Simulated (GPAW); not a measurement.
# Sr2TaGaO6 (I4/m): dielectric function, part 2 of 2

Aim: the dielectric function of Sr2TaGaO6 (I4/m), with and without local fields.

GPAW 26.7.0; LDA and many-body steps on it, plane waves.

So far. Step 4 (ALDA response): The static value is 4.30. Step 5 (RPA response, local-field cutoff (6×6×6 mesh, 163 …): The static value is 4.59.

## Step 6: RPA response, fewer bands (6×6×6 mesh, 41 bands, screening to 50 eV, broadening 0.2 eV)

Level of this step: linear response, RPA, on LDA, plane waves, PAW (GPAW).

Contents of run.py:

```python
import json
import numpy as np
from gpaw.mpi import world
from gpaw.response.df import DielectricFunction

df = DielectricFunction('full.gpw',
    ecut=50,
    nbands=41,
    eta=0.2,
    frequencies={'type': 'nonlinear', 'domega0': 0.05, 'omega2': 10.0},
    intraband=False,
    txt='df.txt')
res = {'optical': {}, 'eels': []}
for d in 'xz':
    y0, y = df.get_dielectric_function(direction=d, xc='RPA', filename=None)
    res['optical'][d] = [y0.real, y0.imag, y.real, y.imag]
res['w'] = df.get_frequencies()
for q_c in []:
    res['eels'].append(df.get_eels_spectrum(q_c=q_c, xc='RPA', filename=None))

if world.rank == 0:
    with open('result.json', 'w') as f:
        json.dump(res, f, default=lambda x: x.tolist())
```

Started as:

```
$ mpirun -n 4 gpaw python run.py
```

Numbers of over 12 decimals in the logs are rounded to 6 here.

Output:

```text
Using integrator: PointIntegrator
NonLinearFrequencyDescriptor(from 0.000 to 74.777 eV, 366 points)
Nonperiodic BCs:  [False False False]
Using integrator: PointIntegrator
NonLinearFrequencyDescriptor(from 0.000 to 74.777 eV, 366 points)
Nonperiodic BCs:  [False False False]

Calculating chi0 body with:
    Ground state adapter containing:
    Number of spins: 1
    Number of kpoints: 216
    Number of irreducible kpoints: 36
    Number of completely occupied states: 36
    Number of partially occupied states: 36
    Occupied states memory: 18.0 M / cpu

[...]
Ground state adapter containing:
    Number of spins: 1
    Number of kpoints: 216
    Number of irreducible kpoints: 36
    Number of completely occupied states: 36
    Number of partially occupied states: 36
    Occupied states memory: 18.0 M / cpu

    Linear response parametrization:
    Number of frequency points: 366
    Planewave cutoff: 50.0
    Number of bands: 41
    Number of planewaves: 113
    Broadening (eta): 0.2
Integrating chi0 head and wings.

Symmetries of q_c:
    Direct symmetries (Uq -> q): 8
    Indirect symmetries (TUq -> q): 0
In total 8 allowed symmetries.

  [... matrices ...]
36 groups of equivalent kpoints. 83.333333% reduction.

Integral kind: spectral function wings
```

The job ended after 8.6 s (4 MPI ranks of Arm Neoverse V1, shared host; peak memory 2 GiB).

This step gave:

* ε at zero frequency: 2.479
* the same without local fields: 2.698

## Step 7: RPA response, scissors (6×6×6 mesh, 163 bands, screening to 50 eV, broadening 0.2 eV)

run.py: that of step 6 with these lines changed.

```diff
@@ -7,3 +7,3 @@
     ecut=50,
-    nbands=41,
+    nbands=163,
     eta=0.2,
@@ -11,2 +11,3 @@
     intraband=False,
+    eshift=1.5,
     txt='df.txt')
```

Started as:

```
$ mpirun -n 4 gpaw python run.py
```

Output:

```text
Using integrator: PointIntegrator
NonLinearFrequencyDescriptor(from 0.000 to 121.856 eV, 404 points)
Nonperiodic BCs:  [False False False]
Using integrator: PointIntegrator
NonLinearFrequencyDescriptor(from 0.000 to 121.856 eV, 404 points)
Nonperiodic BCs:  [False False False]

Calculating chi0 body with:
    Ground state adapter containing:
    Number of spins: 1
    Number of kpoints: 216
    Number of irreducible kpoints: 36
    Number of completely occupied states: 36
    Number of partially occupied states: 36
    Occupied states memory: 18.0 M / cpu

[...]
Ground state adapter containing:
    Number of spins: 1
    Number of kpoints: 216
    Number of irreducible kpoints: 36
    Number of completely occupied states: 36
    Number of partially occupied states: 36
    Occupied states memory: 18.0 M / cpu

    Linear response parametrization:
    Number of frequency points: 404
    Planewave cutoff: 50.0
    Number of bands: 163
    Number of planewaves: 113
    Broadening (eta): 0.2
Integrating chi0 head and wings.

Symmetries of q_c:
    Direct symmetries (Uq -> q): 8
    Indirect symmetries (TUq -> q): 0
In total 8 allowed symmetries.

  [... matrices ...]
36 groups of equivalent kpoints. 83.333333% reduction.

Integral kind: spectral function wings
```

Wall time 40 s (4 MPI ranks); peak memory 2.5 GiB.

This step gave:

| Quantity | Value |
| --- | --- |
| ε at zero frequency | 3.776 |
| the same without local fields | 4.058 |

The static value is 3.78.

## Step 8: RPA response, q off the mesh (6×6×6 mesh, 163 bands, screening to 30 eV, broadening 0.2 eV)

run.py: that of step 7 with these lines changed.

```diff
@@ -6,3 +6,3 @@
 df = DielectricFunction('full.gpw',
-    ecut=50,
+    ecut=30,
     nbands=163,
@@ -11,3 +11,2 @@
     intraband=False,
-    eshift=1.5,
     txt='df.txt')
@@ -18,3 +17,3 @@
 res['w'] = df.get_frequencies()
-for q_c in []:
+for q_c in [[0.137, 0, 0]]:
     res['eels'].append(df.get_eels_spectrum(q_c=q_c, xc='RPA', filename=None))
```

Started as:

```
$ mpirun -n 4 gpaw python run.py
```

Output:

```text
Using integrator: PointIntegrator
NonLinearFrequencyDescriptor(from 0.000 to 121.856 eV, 404 points)
Nonperiodic BCs:  [False False False]
Using integrator: PointIntegrator
NonLinearFrequencyDescriptor(from 0.000 to 121.856 eV, 404 points)
Nonperiodic BCs:  [False False False]

Calculating chi0 body with:
    Ground state adapter containing:
    Number of spins: 1
    Number of kpoints: 216
    Number of irreducible kpoints: 36
    Number of completely occupied states: 36
    Number of partially occupied states: 36
    Occupied states memory: 18.0 M / cpu

[...]
Number of frequency points: 404
    Planewave cutoff: 30.0
    Number of bands: 163
    Number of planewaves: 52
    Broadening (eta): 0.2
    comm.size: 4
    kncomm.size: 4
    blockcomm.size: 1

    Memory estimate of potentially large arrays:
        chi0_wGG: 16.6689453125 M / cpu
Integrating chi0 body.

Symmetries of q_c:
    Direct symmetries (Uq -> q): 1
    Indirect symmetries (TUq -> q): 0
In total 1 allowed symmetries.

  [... matrices ...]
216 groups of equivalent kpoints. 0.0% reduction.

Integral kind: spectral function

--- the script ended with ---
ValueError: Requested k-point is not on the grid. Please check that your q-points of interest are commensurate with the k-point grid.
```

Wall time 50 s (4 MPI ranks); peak memory 2.1 GiB.

The run stopped with an error after 50 s.

The program's words: ValueError: Requested k-point is not on the grid. Please check that your q-points of interest are commensurate with the k-point grid.

The fault put into this input: q off the mesh.

## Step 9: The runs together

Times are wall times on 4 MPI ranks of Arm Neoverse V1, shared host, good to a factor of about two.

```tsv
run	ε(0)	without local fields	time
RPA response	4.23	4.59	5.4 min
ALDA response	4.30	4.59	2.3 min
RPA response, local-field cutoff (6×6×6 mesh, 163 bands, screening to 5 eV, broadening 0.2 eV)	4.59	4.59	1.9 min
RPA response, fewer bands (6×6×6 mesh, 41 bands, screening to 50 eV, broadening 0.2 eV)	2.48	2.70	8.6 s
RPA response, scissors (6×6×6 mesh, 163 bands, screening to 50 eV, broadening 0.2 eV)	3.78	4.06	40 s
```

## Step 10: What came out

```
RPA response                                                                                   : ε(0) 4.23
ALDA response                                                                                  : ε(0) 4.30
RPA response, local-field cutoff (6×6×6 mesh, 163 bands, screening to 5 eV, broadening 0.2 eV) : ε(0) 4.59
RPA response, fewer bands (6×6×6 mesh, 41 bands, screening to 50 eV, broadening 0.2 eV)        : ε(0) 2.48
RPA response, scissors (6×6×6 mesh, 163 bands, screening to 50 eV, broadening 0.2 eV)          : ε(0) 3.78
```

In the optical limit the electronic ε(0) is 4.23, against 4.59 without local fields. ALDA response: ε(0) = 4.30. RPA response, local-field cutoff (6×6×6 mesh, 163 bands, screening to 5 eV, broadening 0.2 eV): ε(0) = 4.59. RPA response, fewer bands (6×6×6 mesh, 41 bands, screening to 50 eV, broadening 0.2 eV): ε(0) = 2.48. RPA response, scissors (6×6×6 mesh, 163 bands, screening to 50 eV, broadening 0.2 eV): ε(0) = 3.78. ε(0) converges slowly with a Γ-centred mesh, and this one is not shown settled. Unless a shift is named, the levels are those of the density functional, and only a kernel with a long-range part can bind an exciton.

[Paths, hosts, dates, memory and timing lines, banners, echoed tables and standing remarks are left out of the program output.]

[Logs are printed without paths, hosts, clocks, repeated set-up lines and the standing remarks that a program may print on its own settings, such as how far it seeks lower states.]

[Runs of the session that timed out or met a known fault of the program may be left out.]

[Hosts, paths, dates, database ids (printed as entryN), source tags and the programs' standing remarks are cut or masked in the printed files.]
